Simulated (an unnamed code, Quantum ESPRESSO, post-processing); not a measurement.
# Tuning the work function of Ir(111), part 2 of 2

Aim: how a monolayer of each of several elements shifts the work function of Ir(111).

Quantum ESPRESSO 7.5; plane-wave DFT, LDA, GBRV ultrasoft pseudopotentials; geometry by the unnamed code with PAW datasets.

So far. Step 8 (Geometry from the unnamed code, Au overlayer): The relaxation lowers the energy by 23 meV an atom. Held were the atoms numbered 1, 2 and 3; the forces quoted are those on the free ones. Step 9 (SCF with pw.x, Au overlayer): More iterations help only where the error still falls; otherwise the mixing, the start or the set-up has to change.

### Step 10. Relaxation with the unnamed code, Pd overlayer (continued)

Step by step:

```
step  energy less that of the first step (eV)  largest force component (eV/Å)
   1                                   0.0000                          0.5458
   2                                   0.0009                          0.5044
   3                                  -0.0102                          0.0081
```

Relaxation step 2 was tried and not accepted.

Forces are held to the 6 operations that the run works with; a distortion that breaks them can't arise in this run.

The atoms that moved most (Å):

| atom | dx | dy | dz | length |
| --- | --- | --- | --- | --- |
| Ir4 | 0.000 | 0.000 | 0.037 | 0.037 |
| Ir5 | 0.000 | 0.000 | 0.012 | 0.012 |
| Pd6 | 0.000 | 0.000 | -0.007 | 0.007 |

The relaxation lowers the energy by 2 meV an atom. Held were the atoms numbered 1, 2 and 3; the forces quoted are those on the free ones.

Read from the output:

```
free energy                     : -66647.9819 eV
energy at zero smearing         : -66647.8762 eV
smearing term TS                : 0.2114 eV
Fermi energy                    : 9.167 eV
work function of the upper face : 4.994 eV
work function of the lower face : 5.511 eV
dipole along the normal         : 0.01826 e·Å
```

### Step 11. Ground state, Pd overlayer

Level of this step: plane-wave DFT, LDA, GBRV ultrasoft pseudopotentials (Quantum ESPRESSO 7.5).

Input file Pd.esm.in:

```
&control
  prefix = 'Pd.esm'
  outdir = './out'
  pseudo_dir = './pseudo'
  calculation = 'scf'
  tprnfor = .true.
/
&system
  ibrav = 0
  nat = 6
  ntyp = 2
  ecutwfc = 40
  ecutrho = 200
  occupations = 'smearing'
  smearing = 'mv'
  degauss = 0.02
  assume_isolated = 'esm'
  esm_bc = 'bc1'
/
&electrons
  conv_thr = 1e-07
  mixing_beta = 0.4
  electron_maxstep = 120
  mixing_mode = 'local-TF'
/
ATOMIC_SPECIES
  Ir  192.2170  ir_lda_v1.2.uspp.F.UPF
  Pd  106.4200  pd_lda_v1.4.uspp.F.UPF
CELL_PARAMETERS angstrom
  2.71529003979442 0.00000000000000 0.00000000000000
  1.35764501989721 2.35151015310483 0.00000000000000
  0.00000000000000 0.00000000000000 27.86810013480000
ATOMIC_POSITIONS crystal
  Ir  0.666666666667 0.666666666667 -0.200607716636
  Ir  0.000000000000 0.000000000000 -0.121053494336
  Ir  0.333333333333 0.333333333333 -0.041499271936
  Ir  0.666666666667 0.666666666667 0.039394726823
  Ir  0.000000000000 -0.000000000000 0.118031522319
  Pd  0.333333333333 0.333333333333 0.200607716636
K_POINTS automatic
  12 12 1 0 0 0
```

Command:

```sh
> OMP_NUM_THREADS=1 mpirun -n 4 pw.x -nk 4 -in Pd.esm.in > Pd.esm.out
```

This step gave:

| Property | Result |
| --- | --- |
| free energy | -15076.0482 eV |
| Fermi energy | -5.655 eV |
| vacuum line at the lower end of the cell, over the Fermi level | 5.879 eV |
| vacuum line at the upper end of the cell, over the Fermi level | 5.431 eV |

The potential energy, planar mean oscillates, so the rows of the table below give means over windows of 2.27 Å about each position, cut where the curve ends. Its maxima inside the range that stand out by 2 % of the span (Å: eV): -4.5: -1.28, -2.2: -1.58, 0.0: -1.21, 2.2: -1.71, 4.5: 0.340. Its minima: -5.6: -26.4, -3.4: -26.9, -1.2: -26.7, 1.1: -26.8, 3.2: -26.6, 5.6: -12.5.

Electrostatic potential energy of an electron; zero at the Fermi level. Potential energy, planar mean against z; means over each step:

| z (Å) | potential energy, planar mean (eV) |
| --- | --- |
| -12.79 | 5.88 |
| -10.53 | 5.88 |
| -8.26 | 5.68 |
| -5.99 | -11.6 |
| -3.72 | -13.6 |
| -1.45 | -13.5 |
| 0.82 | -13.5 |
| 3.09 | -13.4 |
| 5.36 | -6.10 |
| 7.63 | 4.63 |
| 9.90 | 5.43 |
| 12.17 | 5.43 |

The covered face stands at 5.43 eV against 5.90 eV when clean.

Inside the slab this potential holds the local part of the pseudopotentials, which can be repulsive at the nuclei; only its value in the vacuum has a meaning of its own.

### Step 12. Projections on atomic orbitals, Pd overlayer

Input file Pd.pdos.in:

```
&projwfc
  prefix = 'Pd.esm'
  outdir = './out'
  filpdos = 'Pd.pdos'
  Emin = -13.655
  Emax = -1.655
  DeltaE = 0.1
  ngauss = 0
  degauss = 0.01
/
```

Command:

```sh
> OMP_NUM_THREADS=1 mpirun -n 4 projwfc.x -in Pd.pdos.in > Pd.pdos.out
```

Read from the output:

| Item | Value |
| --- | --- |
| spilling of the projection | 8.00e-4 |

Projected DOS an atom over height of the atomic layer and energy from the Fermi level. Columns are the atomic layers from the bottom up.

Ten even steps from '_' (0.04 states/eV) to '@' (2.54 states/eV), each cell a mean:
```
--====----..
==****++==..
**==--==++--
++----::++++
++==----==##
++------==##
++::==----@@
**--======@@
==--------%%
**==----==@@
%%++**++++##
++**####****
==++++====++
--==++++++++
--====--====
--------++::
::------==..
==**--==--__
::====++==__
..++==++--__
__::----..__
__......____
```
Columns: height of the atomic layer (Å) from -5.59 to 5.59; rows upwards: energy from the Fermi level (eV) from -8 to 1.3.

The atomic orbitals miss 0.1 % of the occupied states; for empty states the projections can miss much more.

### Step 13. The series side by side

Against the clean face, with Pauling's electronegativity for orientation:

```
overlayer  electronegativity  height over the top plane (Å)  change of work function (eV)  step from the unnamed code's dipole (eV)
       Ag               1.93                           2.48                         -0.61                           -0.66
       Pd                2.2                           2.30                         -0.46                           -0.52
```

All levels:

```csv
level,covered face (eV),bare face (eV),"unnamed code, covered face (eV)",dipole by the unnamed code (e Å)
clean,5.896,5.882,5.526,-1.32e-4
Ag,5.286,5.888,4.876,0.02312
Au,-,-,5.344,0.006333
Pd,5.431,5.879,4.994,0.01826
```

### Step 14. The arithmetic

Under Ag the faces differ by -0.60 eV. By the Helmholtz relation p = −Δφ A/180.95 = +0.0212 e Å a cell, or +0.10 D; the unnamed code's dipole is +0.0231 e Å.

### Step 15. Summary of results

| Item | Value |
| --- | --- |
| work function of the clean face | 5.90 eV |
| change under Ag | -0.61 eV |
| change under Pd | -0.46 eV |

On a clean face of 5.90 eV the changes run from -0.61 eV (Ag) to -0.46 eV (Pd) (LDA, GBRV ultrasoft). Of 4 overlayers planned, 2 are shown; the others were not run or did not converge. The bare face moves by 0.01 eV over the row; it should not move at all, so the changes above are uncertain by about as much. Full 1×1 monolayers on one site are model structures; at this coverage neighbours depolarise each other, and real layers may take other sites or reconstruct. The upper layers were relaxed under PBE at the tabulated lattice constant. Spin-orbit coupling is left out; depending on the atoms that carry the levels of interest, it can split and shift them by tenths of an eV to an eV or more.

Computed beside measured:

```
                             quantity  measured  LDA, GBRV ultrasoft, clean
work function (clean (111) face) (eV)      5.78             5.90 (+0.12 eV)
```

Measured values from arxiv:1902.07811 (2019).

Verdict: The work function is off by +0.12 eV: good agreement. The grades are ours: good and fair within 3 and 7 % for the work function. Other measurements of the same face can differ from the value quoted by 0.1 to 0.2 eV.

[Logs are printed without paths, hosts, clocks, repeated set-up lines and the standing remarks that a program may print on its own settings, such as how far it seeks lower states.]

[Hosts, paths, dates, database ids (printed as entryN), source tags and the programs' standing remarks are cut or masked in the printed files.]

[Maps of the electrostatic potential energy from the unnamed code leave out the sawtooth potential of an applied field or a dipole correction, so their vacuum need not be flat; planar profiles and work functions include it.]
